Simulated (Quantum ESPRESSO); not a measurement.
# V2O3 (Karelianite): parallel and opposed starts, part 2 of 2

Wanted: the moments of V2O3 (Karelianite) and the energy of each order that was tried.

Quantum ESPRESSO 7.5; PBEsol with U = 3.2 eV on V d (ortho-atomic projectors); plane waves with GBRV 1.5 PBEsol potentials, no spin-orbit coupling.

So far, absolute magnetization (μB): step 2 (start 1: ferro ++++) 8.57.

**3. Start 2: antiferro +−+−**

pw.in reads:

```
&CONTROL
  calculation = 'scf'
  prefix = 'pwscf'
  outdir = './tmp'
  pseudo_dir = './pseudo'
  disk_io = 'nowf'
/
&SYSTEM
  ibrav = 0
  nat = 10
  ntyp = 3
  ecutwfc = 40
  ecutrho = 280
  nbnd = 58
  occupations = 'smearing'
  smearing = 'fd'
  degauss = 0.00367493
  nspin = 2
  starting_magnetization(1) = 0.1538
  starting_magnetization(2) = -0.1538
  starting_magnetization(3) = 0
/
&ELECTRONS
  conv_thr = 2d-08
  electron_maxstep = 150
  mixing_beta = 0.3
/
ATOMIC_SPECIES
V1     50.9415 v_pbesol_v1.4.uspp.F.UPF
V2     50.9415 v_pbesol_v1.4.uspp.F.UPF
O      15.9990 o_pbesol_v1.2.uspp.F.UPF
CELL_PARAMETERS angstrom
   2.4760000000    1.4295192665    4.6673333333
  -2.4760000000    1.4295192665    4.6673333333
   0.0000000000   -2.8590385330    4.6673333333
ATOMIC_POSITIONS crystal
V1      0.3463000000    0.3463000000    0.3463000000
V2      0.1537000000    0.1537000000    0.1537000000
V1      0.6537000000    0.6537000000    0.6537000000
V2      0.8463000000    0.8463000000    0.8463000000
O       0.5650000000    0.9350000000    0.2500000000
O       0.2500000000    0.5650000000    0.9350000000
O       0.9350000000    0.2500000000    0.5650000000
O       0.4350000000    0.0650000000    0.7500000000
O       0.7500000000    0.4350000000    0.0650000000
O       0.0650000000    0.7500000000    0.4350000000
K_POINTS automatic
6 6 6 0 0 0
HUBBARD {ortho-atomic}
U V1-3d 3.2000
U V2-3d 3.2000
```

Command:

```
$ OMP_NUM_THREADS=1 mpirun -n 4 pw.x -nk 4 -in pw.in > pw.out
```

What it wrote:

```text
[banner, memory and clock lines left out]
Program PWSCF v.7.5 starts

     Message from routine setup:
     using ibrav=0 with symmetry is DISCOURAGED, use correct ibrav instead

     bravais-lattice index     =            0
     lattice parameter (alat)  =      10.3432  a.u.
     unit-cell volume          =     668.8940 (a.u.)^3
     number of atoms/cell      =           10
     number of atomic types    =            3
     number of electrons       =        88.00
     number of Kohn-Sham states=           58
     kinetic-energy cutoff     =      40.0000  Ry
     charge density cutoff     =     280.0000  Ry
     scf convergence threshold =      2.0E-08
     mixing beta               =       0.3000
     number of iterations used =            8  plain     mixing
     Exchange-correlation= SLA  PW   PSX  PSC
                           (   1   4  10   8   0   0   0)
     Hubbard projectors: ortho-atomic
     Hubbard parameters of DFT+U (Dudarev formulation) in eV:
     U(V1-3d) =  3.2000
     U(V2-3d) =  3.2000

     Internal variables: lda_plus_u =T, lda_plus_u_kind = 0

     Internal variables: orbital_resolved =F, hub_pot_fix =F, apply_U = F

     celldm(1)=  10.343226  celldm(2)=   0.000000  celldm(3)=   0.000000
     celldm(4)=   0.000000  celldm(5)=   0.000000  celldm(6)=   0.000000

     crystal axes: (cart. coord. in units of alat)
               a(1) = (   0.452370   0.261176   0.852730 )
               a(2) = (  -0.452370   0.261176   0.852730 )
               a(3) = (   0.000000  -0.522352   0.852730 )

     reciprocal axes: (cart. coord. in units 2 pi/alat)
               b(1) = (  1.105291  0.638140  0.390901 )
               b(2) = ( -1.105291  0.638140  0.390901 )
               b(3) = (  0.000000 -1.276280  0.390901 )

     PseudoPot. # 1 for V  read from file:
     v_pbesol_v1.4.uspp.F.UPF
     Pseudo is Ultrasoft + core correction, Zval = 13.0

     PseudoPot. # 2 for V  read from file:
     v_pbesol_v1.4.uspp.F.UPF
     Pseudo is Ultrasoft + core correction, Zval = 13.0

     PseudoPot. # 3 for O  read from file:
     o_pbesol_v1.2.uspp.F.UPF
     Pseudo is Ultrasoft + core correction, Zval =  6.0

     atomic species   valence    mass     pseudopotential
     V1               13.00    50.94150     V ( 1.00)
     V2               13.00    50.94150     V ( 1.00)
     O                 6.00    15.99900     O ( 1.00)

     Starting magnetic structure
     atomic species   magnetization
     V1              0.154
     V2             -0.154
     O               0.000

      6 Sym. Ops., with inversion, found

   Cartesian axes

     site n.     atom                  positions (alat units)
         1        V1     tau(   1) = (  -0.0000000  -0.0000000   0.8859015  )
         2        V2     tau(   2) = (   0.0000000   0.0000000   0.3931939  )
         3        V1     tau(   3) = (  -0.0000000  -0.0000000   1.6722893  )
         4        V2     tau(   4) = (   0.0000000   0.0000000   2.1649968  )
         5        O      tau(   5) = (  -0.1673768   0.2611758   1.4922779  )
         6        O      tau(   6) = (  -0.1424965  -0.2755404   1.4922779  )
         7        O      tau(   7) = (   0.3098732   0.0143647   1.4922779  )
         8        O      tau(   8) = (   0.1673768  -0.2611758   1.0659128  )
         9        O      tau(   9) = (   0.1424965   0.2755404   1.0659128  )
        10        O      tau(  10) = (  -0.3098732  -0.0143647   1.0659128  )

     number of k points=    40  Fermi-Dirac smearing, width (Ry)=  0.0037
                       cart. coord. in units 2pi/alat
        k(    1) = (   0.0000000   0.0000000   0.0000000), wk =   0.0046296
        k(    2) = (   0.0000000  -0.2127133   0.0651502), wk =   0.0277778
        k(    3) = (   0.0000000  -0.4254266   0.1303004), wk =   0.0277778
        k(    4) = (   0.0000000   0.6381399  -0.1954506), wk =   0.0138889
        k(    5) = (  -0.1842151  -0.1063566   0.1303004), wk =   0.0277778
        [... 35 further k-points ...]

     Dense  grid:    52895 G-vectors     FFT dimensions: (  60,  60,  60)

     Smooth grid:    22817 G-vectors     FFT dimensions: (  45,  45,  45)

     Check: negative core charge=   -0.000004
     Generating pointlists ...
     new r_m :   0.1479 (alat units)  1.5302 (a.u.) for type    1
     new r_m :   0.1479 (alat units)  1.5302 (a.u.) for type    2
     new r_m :   0.1479 (alat units)  1.5302 (a.u.) for type    3

     Initial potential from superposition of free atoms

     starting charge      87.9954, renormalised to      88.0000

     negative rho (up, down):  7.902E-04 7.902E-04

     STARTING HUBBARD OCCUPATIONS:

     =================== HUBBARD OCCUPATIONS ===================
     ------------------------ ATOM    1 ------------------------
     Tr[ns(  1)] (up, down, total) =   3.00000  0.00000  3.00000
     Atomic magnetic moment for atom   1 =   3.00000
     [... lines left out ...]
     ------------------------ ATOM    2 ------------------------
     Tr[ns(  2)] (up, down, total) =   0.00000  3.00000  3.00000
     Atomic magnetic moment for atom   2 =  -3.00000
     [... lines left out ...]
     ------------------------ ATOM    3 ------------------------
     Tr[ns(  3)] (up, down, total) =   3.00000  0.00000  3.00000
     Atomic magnetic moment for atom   3 =   3.00000
     [... lines left out ...]
     ------------------------ ATOM    4 ------------------------
     Tr[ns(  4)] (up, down, total) =   0.00000  3.00000  3.00000
     Atomic magnetic moment for atom   4 =  -3.00000
     [... lines left out ...]
     Number of occupied Hubbard levels =   12.0000

     Atomic wfc used for Hubbard projectors are orthogonalized

     Starting wfcs are   64 randomized atomic wfcs

     Self-consistent Calculation

     iteration #  1     ecut=    40.00 Ry     beta= 0.30
     Davidson diagonalization with overlap
     ethr =  1.00E-02,  avg # of iterations =  2.0

     =================== HUBBARD OCCUPATIONS ===================
     ------------------------ ATOM    1 ------------------------
     Tr[ns(  1)] (up, down, total) =   2.39603  0.45860  2.85463
     Atomic magnetic moment for atom   1 =   1.93744
     [... lines left out ...]
     ------------------------ ATOM    2 ------------------------
     Tr[ns(  2)] (up, down, total) =   0.45857  2.39586  2.85443
     Atomic magnetic moment for atom   2 =  -1.93729
     [... lines left out ...]
     ------------------------ ATOM    3 ------------------------
     Tr[ns(  3)] (up, down, total) =   2.39603  0.45860  2.85463
     Atomic magnetic moment for atom   3 =   1.93744
     [... lines left out ...]
     ------------------------ ATOM    4 ------------------------
     Tr[ns(  4)] (up, down, total) =   0.45857  2.39586  2.85443
     Atomic magnetic moment for atom   4 =  -1.93729
     [... lines left out ...]
     Number of occupied Hubbard levels =   11.4181

     negative rho (up, down):  1.493E-03 1.493E-03

     total energy              =    -772.69585626 Ry
     estimated scf accuracy    <       2.83468851 Ry

     total magnetization       =     0.00 Bohr mag/cell
     absolute magnetization    =     7.82 Bohr mag/cell

     iteration #  2     ecut=    40.00 Ry     beta= 0.30
     Davidson diagonalization with overlap
     ethr =  3.22E-03,  avg # of iterations =  2.0

     negative rho (up, down):  2.038E-03 2.038E-03

     total energy              =    -773.27620282 Ry
     estimated scf accuracy    <       0.16383471 Ry

     total magnetization       =    -0.00 Bohr mag/cell
     absolute magnetization    =     8.24 Bohr mag/cell

     [... further iterations left out ...]

     iteration # 15     ecut=    40.00 Ry     beta= 0.30
     Davidson diagonalization with overlap
     ethr =  1.80E-10,  avg # of iterations =  2.9

     negative rho (up, down):  3.649E-03 3.649E-03

     total energy              =    -773.41812624 Ry
     estimated scf accuracy    <       0.00000005 Ry

     total magnetization       =     0.00 Bohr mag/cell
     absolute magnetization    =     7.81 Bohr mag/cell

     iteration # 16     ecut=    40.00 Ry     beta= 0.30
     Davidson diagonalization with overlap
     ethr =  5.71E-11,  avg # of iterations =  2.0

     negative rho (up, down):  3.649E-03 3.649E-03

     Magnetic moment per site  (integrated on atomic sphere of radius R)
     atom   1 (R=0.148)  charge=  9.7255  magn=  1.4461
     atom   2 (R=0.148)  charge=  9.7255  magn= -1.4461
     atom   3 (R=0.148)  charge=  9.7255  magn=  1.4461
     atom   4 (R=0.148)  charge=  9.7255  magn= -1.4461
     atom   5 (R=0.148)  charge=  5.4724  magn= -0.0000
     atom   6 (R=0.148)  charge=  5.4724  magn= -0.0000
     atom   7 (R=0.148)  charge=  5.4724  magn= -0.0000
     atom   8 (R=0.148)  charge=  5.4724  magn= -0.0000
     atom   9 (R=0.148)  charge=  5.4724  magn= -0.0000
     atom  10 (R=0.148)  charge=  5.4724  magn= -0.0000

     End of self-consistent calculation

     =================== HUBBARD OCCUPATIONS ===================
     ------------------------ ATOM    1 ------------------------
     Tr[ns(  1)] (up, down, total) =   2.61949  0.72676  3.34625
     Atomic magnetic moment for atom   1 =   1.89274
     [... lines left out ...]
     ------------------------ ATOM    2 ------------------------
     Tr[ns(  2)] (up, down, total) =   0.72675  2.61949  3.34625
     Atomic magnetic moment for atom   2 =  -1.89274
     [... lines left out ...]
     ------------------------ ATOM    3 ------------------------
     Tr[ns(  3)] (up, down, total) =   2.61949  0.72676  3.34625
     Atomic magnetic moment for atom   3 =   1.89274
     [... lines left out ...]
     ------------------------ ATOM    4 ------------------------
     Tr[ns(  4)] (up, down, total) =   0.72675  2.61949  3.34625
     Atomic magnetic moment for atom   4 =  -1.89274
     [... lines left out ...]
     Number of occupied Hubbard levels =   13.3850

     [... lines left out ...]
     the Fermi energy is    12.5721 ev

!    total energy              =    -773.41812628 Ry
     estimated scf accuracy    <          3.6E-09 Ry
     smearing contrib. (-TS)   =      -0.00000068 Ry
     internal energy E=F+TS    =    -773.41812561 Ry

     The total energy is F=E-TS. E is the sum of the following terms:
     one-electron contribution =    -273.86898051 Ry
     hartree contribution      =     183.45216486 Ry
     xc contribution           =    -121.56925487 Ry
     ewald contribution        =    -561.98757545 Ry
     Hubbard energy            =       0.55552037 Ry

     total magnetization       =     0.00 Bohr mag/cell
     absolute magnetization    =     7.81 Bohr mag/cell

     convergence has been achieved in  16 iterations
```

It took 2.6 min on 4 MPI ranks of Arm Neoverse V1, shared host; peak memory 0.91 GiB; 10 min of CPU time.

Spin moment in the atom's sphere by atom:

```csv
atom,spin moment in the atom's sphere (μB)
V1,1.45
V2,-1.45
V3,1.45
V4,-1.45
O5,0.00
O6,0.00
O7,0.00
O8,0.00
O9,0.00
O10,0.00
```

Read from the output:

| Item | Value |
| --- | --- |
| smearing term TS | 9.19e-6 eV |
| magnetization | 0 μB |
| absolute magnetization | 7.814 μB |
| final state | antiferromagnetic |

Spin density in the ac plane of the conventional cell at fractional y = 0.000, with atoms of V and O within 0.2 Å of it.

Values in e/Å³, 24 rows by 14 columns, each cell a mean:
```
 0.0  0.0  0.0  0.0  0.0  0.0  0.0  0.0  0.0  0.0  0.0  0.0  0.0  0.0
 0.0  0.0  0.0  0.0  0.0  0.0  0.0  0.0  0.0  0.0  0.0  0.0  0.0  0.0
-0.1  0.0  0.0  0.0  0.0  0.0  0.0  0.0  0.0  0.0  0.0 -0.1 -0.3 -0.5
-1.4 -1.1 -0.2  0.0  0.0  0.0  0.0  0.0  0.0  0.0  0.0 -0.1 -0.6 -1.5
-0.3 -0.6 -0.2 -0.1  0.0  0.0  0.0  0.0  0.0  0.0  0.0  0.0  0.0 -0.1
 0.0  0.0  0.0  0.0  0.0  0.0  0.0  0.0  0.0  0.0  0.0  0.0  0.0  0.0
 0.0  0.1  0.1  0.0  0.0  0.0  0.0  0.0  0.0  0.0  0.0  0.0  0.0  0.0
 0.7  1.2  0.3  0.1  0.0  0.0  0.0  0.0  0.0  0.0  0.0  0.0  0.0  0.2
 0.9  0.5  0.1  0.0  0.0  0.0  0.0  0.0  0.0  0.0  0.0  0.2  0.7  1.7
 0.0  0.0  0.0  0.0 -0.1  0.0  0.0  0.0  0.0  0.0  0.0  0.1  0.2  0.2
 0.0  0.0  0.0  0.0  0.0  0.0  0.0  0.0  0.0  0.0  0.0  0.0  0.0  0.0
 0.0  0.0  0.0  0.0  0.0  0.0  0.0  0.0  0.0  0.0  0.0  0.0  0.0  0.0
 0.0  0.0  0.0  0.0  0.0  0.0  0.0  0.0  0.0  0.0  0.0  0.0  0.0  0.0
 0.0  0.0  0.0  0.0  0.0  0.0  0.0  0.0  0.0  0.0  0.0  0.0  0.0  0.0
 0.2  0.5  0.2  0.1  0.0  0.0  0.0  0.0  0.0  0.0  0.0  0.0  0.0  0.1
 1.3  1.1  0.3  0.1  0.0  0.0  0.0  0.0  0.0  0.0  0.0  0.1  0.5  1.6
 0.1  0.0  0.0  0.0  0.0  0.0  0.0  0.0  0.0  0.0  0.0  0.1  0.4  0.6
 0.0  0.0  0.0  0.0  0.0  0.0  0.0  0.0  0.0  0.0  0.0  0.0  0.0  0.0
 0.0  0.0  0.0  0.0  0.0  0.0  0.0  0.0  0.0  0.0  0.0  0.0 -0.1  0.0
-0.4 -0.1  0.0  0.0  0.0  0.0  0.0  0.0  0.0  0.0  0.0 -0.2 -0.7 -1.3
-1.2 -1.4 -0.3 -0.1  0.0  0.0  0.0  0.0  0.0  0.0  0.0 -0.1 -0.2 -0.9
-0.1 -0.2 -0.1  0.0  0.0  0.0  0.0  0.0  0.0  0.0  0.1  0.0  0.0  0.0
 0.0  0.0  0.0  0.0  0.0  0.0  0.0  0.0  0.0  0.0  0.0  0.0  0.0  0.0
 0.0  0.0  0.0  0.0  0.0  0.0  0.0  0.0  0.0  0.0  0.0  0.0  0.0  0.0
```
Columns run along a (5.0 Å), rows up along c (14.0 Å), edges of the conventional cell, whose origin can differ from the input's. Atoms in or near the plane, at fractional coordinates: V at (0.00, 0.35), V at (0.00, 0.15), V at (0.00, 0.65), V at (0.00, 0.85), O at (0.31, 0.25), O at (0.33, 0.92), O at (0.35, 0.58), O at (0.68, 0.75), O at (0.67, 0.08), O at (0.65, 0.42).

Valence density in the ac plane of the conventional cell at fractional y = 0.000, with atoms of V and O within 0.2 Å of it. It is the smooth field of the valence electrons, not physical close to the nuclei.

Values in e/Å³, 24 rows by 14 columns, each cell a mean:
```
 0  0  0  0  1  1  1  0  0  0  0  0  0  0
 0  0  1  2  5  5  2  0  0  0  0  0  0  0
 4  2  1  2  4  4  2  0  0  0  0  0  1  3
 8  7  1  0  0  0  0  0  0  0  0  0  3 10
 5  3  1  0  0  0  0  0  1  1  1  1  1  4
 0  0  0  0  0  0  0  1  3  6  5  2  1  0
 1  0  0  0  0  0  0  1  2  4  4  1  1  0
 7  5  1  0  0  0  0  0  0  1  1  0  2  6
 7  6  1  1  1  1  1  0  0  0  0  0  3  9
 2  1  1  2  5  5  2  0  0  0  0  0  1  1
 0  0  0  2  4  4  2  0  0  0  0  0  0  0
 0  0  0  0  0  1  0  0  0  0  0  0  0  0
 0  0  0  0  0  0  0  0  1  1  1  0  0  0
 0  0  0  0  0  0  0  1  4  6  4  1  0  0
 4  2  0  0  0  0  0  1  3  4  3  1  1  3
 8  7  1  0  0  0  0  0  0  1  0  1  3 10
 5  2  1  1  1  1  0  0  0  0  0  0  1  4
 0  0  1  3  6  4  1  0  0  0  0  0  0  0
 1  0  1  3  4  3  1  0  0  0  0  0  0  0
 7  4  1  0  1  0  0  0  0  0  0  0  2  7
 8  7  1  0  0  0  0  0  1  1  1  1  3  9
 2  1  0  0  0  0  0  1  4  6  4  1  1  1
 0  0  0  0  0  0  0  1  3  4  3  1  0  0
 0  0  0  0  0  0  0  0  0  1  0  0  0  0
```
Columns run along a (5.0 Å), rows up along c (14.0 Å), edges of the conventional cell, whose origin can differ from the input's. Atoms in or near the plane, at fractional coordinates: V at (0.00, 0.35), V at (0.00, 0.15), V at (0.00, 0.65), V at (0.00, 0.85), O at (0.31, 0.25), O at (0.33, 0.92), O at (0.35, 0.58), O at (0.68, 0.75), O at (0.67, 0.08), O at (0.65, 0.42).

**4. Run 3 (antiferro +−−+)**

Changes to pw.in since step 3:

```diff
@@ -38,4 +38,4 @@
 V2      0.1537000000    0.1537000000    0.1537000000
-V1      0.6537000000    0.6537000000    0.6537000000
-V2      0.8463000000    0.8463000000    0.8463000000
+V2      0.6537000000    0.6537000000    0.6537000000
+V1      0.8463000000    0.8463000000    0.8463000000
 O       0.5650000000    0.9350000000    0.2500000000
```

What it wrote:

```text
     [... lines left out ...]
Program PWSCF v.7.5 starts
     [... lines left out ...]
     number of atoms/cell      =           10
     [... lines left out ...]
     number of electrons       =        88.00
     number of Kohn-Sham states=           58
     kinetic-energy cutoff     =      40.0000  Ry
     charge density cutoff     =     280.0000  Ry
     scf convergence threshold =      2.0E-08
     [... lines left out ...]
      6 Sym. Ops. (no inversion) found ( 3 have fractional translation)
     [... lines left out ...]
     number of k points=    32  Fermi-Dirac smearing, width (Ry)=  0.0037
     [... lines left out ...]
     iteration # 14     ecut=    40.00 Ry     beta= 0.30
     [... lines left out ...]
     Magnetic moment per site  (integrated on atomic sphere of radius R)
     atom   1 (R=0.148)  charge=  9.7244  magn=  1.4587
     atom   2 (R=0.148)  charge=  9.7244  magn= -1.4587
     atom   3 (R=0.148)  charge=  9.7244  magn= -1.4587
     atom   4 (R=0.148)  charge=  9.7244  magn=  1.4587
     atom   5 (R=0.148)  charge=  5.4720  magn=  0.0000
     atom   6 (R=0.148)  charge=  5.4720  magn=  0.0000
     atom   7 (R=0.148)  charge=  5.4720  magn=  0.0000
     atom   8 (R=0.148)  charge=  5.4720  magn=  0.0000
     atom   9 (R=0.148)  charge=  5.4720  magn=  0.0000
     atom  10 (R=0.148)  charge=  5.4720  magn=  0.0000
     [... lines left out ...]
     Tr[ns(  1)] (up, down, total) =   2.62288  0.72253  3.34541
     [... lines left out ...]
     Tr[ns(  2)] (up, down, total) =   0.72252  2.62288  3.34541
     [... lines left out ...]
     Tr[ns(  3)] (up, down, total) =   0.72252  2.62288  3.34541
     [... lines left out ...]
     Tr[ns(  4)] (up, down, total) =   2.62288  0.72253  3.34541
     [... lines left out ...]
     the Fermi energy is    12.5802 ev
!    total energy              =    -773.42838795 Ry
     estimated scf accuracy    <       0.00000002 Ry
     smearing contrib. (-TS)   =      -0.00000084 Ry
     [... lines left out ...]
     total magnetization       =     0.00 Bohr mag/cell
     absolute magnetization    =     7.82 Bohr mag/cell
     convergence has been achieved in  14 iterations
```

Wall time 1.9 min (4 MPI ranks); peak memory 0.79 GiB.

Spin moment in the atom's sphere by atom:

```
atom  spin moment in the atom's sphere (μB)
  V1                                   1.46
  V2                                  -1.46
  V3                                  -1.46
  V4                                   1.46
  O5                                   0.00
  O6                                   0.00
  O7                                   0.00
  O8                                   0.00
  O9                                   0.00
 O10                                   0.00
```

Read from the output:

| Property | Result |
| --- | --- |
| smearing term TS | 1.14e-5 eV |
| magnetization | 0 μB |
| absolute magnetization | 7.823 μB |
| final state | antiferromagnetic |

**5. The states side by side**

An order is kept where moments of 0.15 μB or more survive with the typed signs; meshes match where a doubled cell samples the same k points as the first cell.

Orders:

| start | final state | typed order kept | energy over the lowest (meV a seeded atom) | largest site moment (μB) | net moment (μB a cell of the first run) | mesh matched | CPU time (s) |
| --- | --- | --- | --- | --- | --- | --- | --- |
| ferro ++++ | ferromagnetic | yes | 0 | 1.548 | 8 | yes | 473.5 |
| antiferro +-+- | antiferromagnetic | yes | 39 | 1.446 | 0 | yes | 621 |
| antiferro +--+ | antiferromagnetic | yes | 4.096 | 1.459 | 0 | yes | 456.5 |

**6. A Heisenberg model**

E = −Σ J e·e over ordered pairs of unit vectors, so each pair counts twice. As many shells are taken as there are differences of energy, so the couplings are solved for and no residual tests the model; further shells are folded in, and shells whose pairs keep their relative signs in all orders cancel and are not probed. Couplings from the energies:

```csv
pair,distance (Å),neighbours an atom,J (meV)
V-V,2.697,1,19.5
V-V,2.882,3,-5.817
```

**7. Occupations of the corrected shells in the lowest state**

Occupations of the Hubbard shells:

```
block  type  shell  spin  electrons             occupation numbers
    1     V     3d    up      2.697  0.208 0.285 0.285 0.960 0.960
    1     V     3d  down      0.654  0.071 0.071 0.095 0.208 0.208
    2     V     3d    up      2.697  0.208 0.285 0.285 0.960 0.960
    2     V     3d  down      0.654  0.071 0.071 0.095 0.208 0.208
    3     V     3d    up      2.697  0.208 0.285 0.285 0.960 0.960
    3     V     3d  down      0.654  0.071 0.071 0.095 0.208 0.208
    4     V     3d    up      2.697  0.208 0.285 0.285 0.960 0.960
    4     V     3d  down      0.654  0.071 0.071 0.095 0.208 0.208
```

**8. Results**

* lowest state found: ferromagnetic (from ferro ++++)
* largest site moment: 1.55 μB
* next state with moments: antiferromagnetic, 4.10 meV a seeded atom higher
* J of the weightiest shell (V-V, 2.70 Å; E = −Σ J e·e, ordered pairs): 19.5 meV

The largest moment changes by 6.6 % between the kept orders, a modest change. This is the lowest of 3 collinear or spinless starts, no proof of the ground state.

[Logs and program files are shortened in this print: banners, set-up blocks, solver, clock and traceback lines can be left out without a mark of their own.]

[Logs are printed without paths, hosts, clocks, repeated set-up lines and the standing remarks that a program may print on its own settings, such as how far it seeks lower states.]

[Hosts, paths, dates, database ids (printed as entryN), source tags and the programs' standing remarks are cut or masked in the printed files.]

[Where a cell is said to come from a database of computed structures, the database is the Materials Project.]
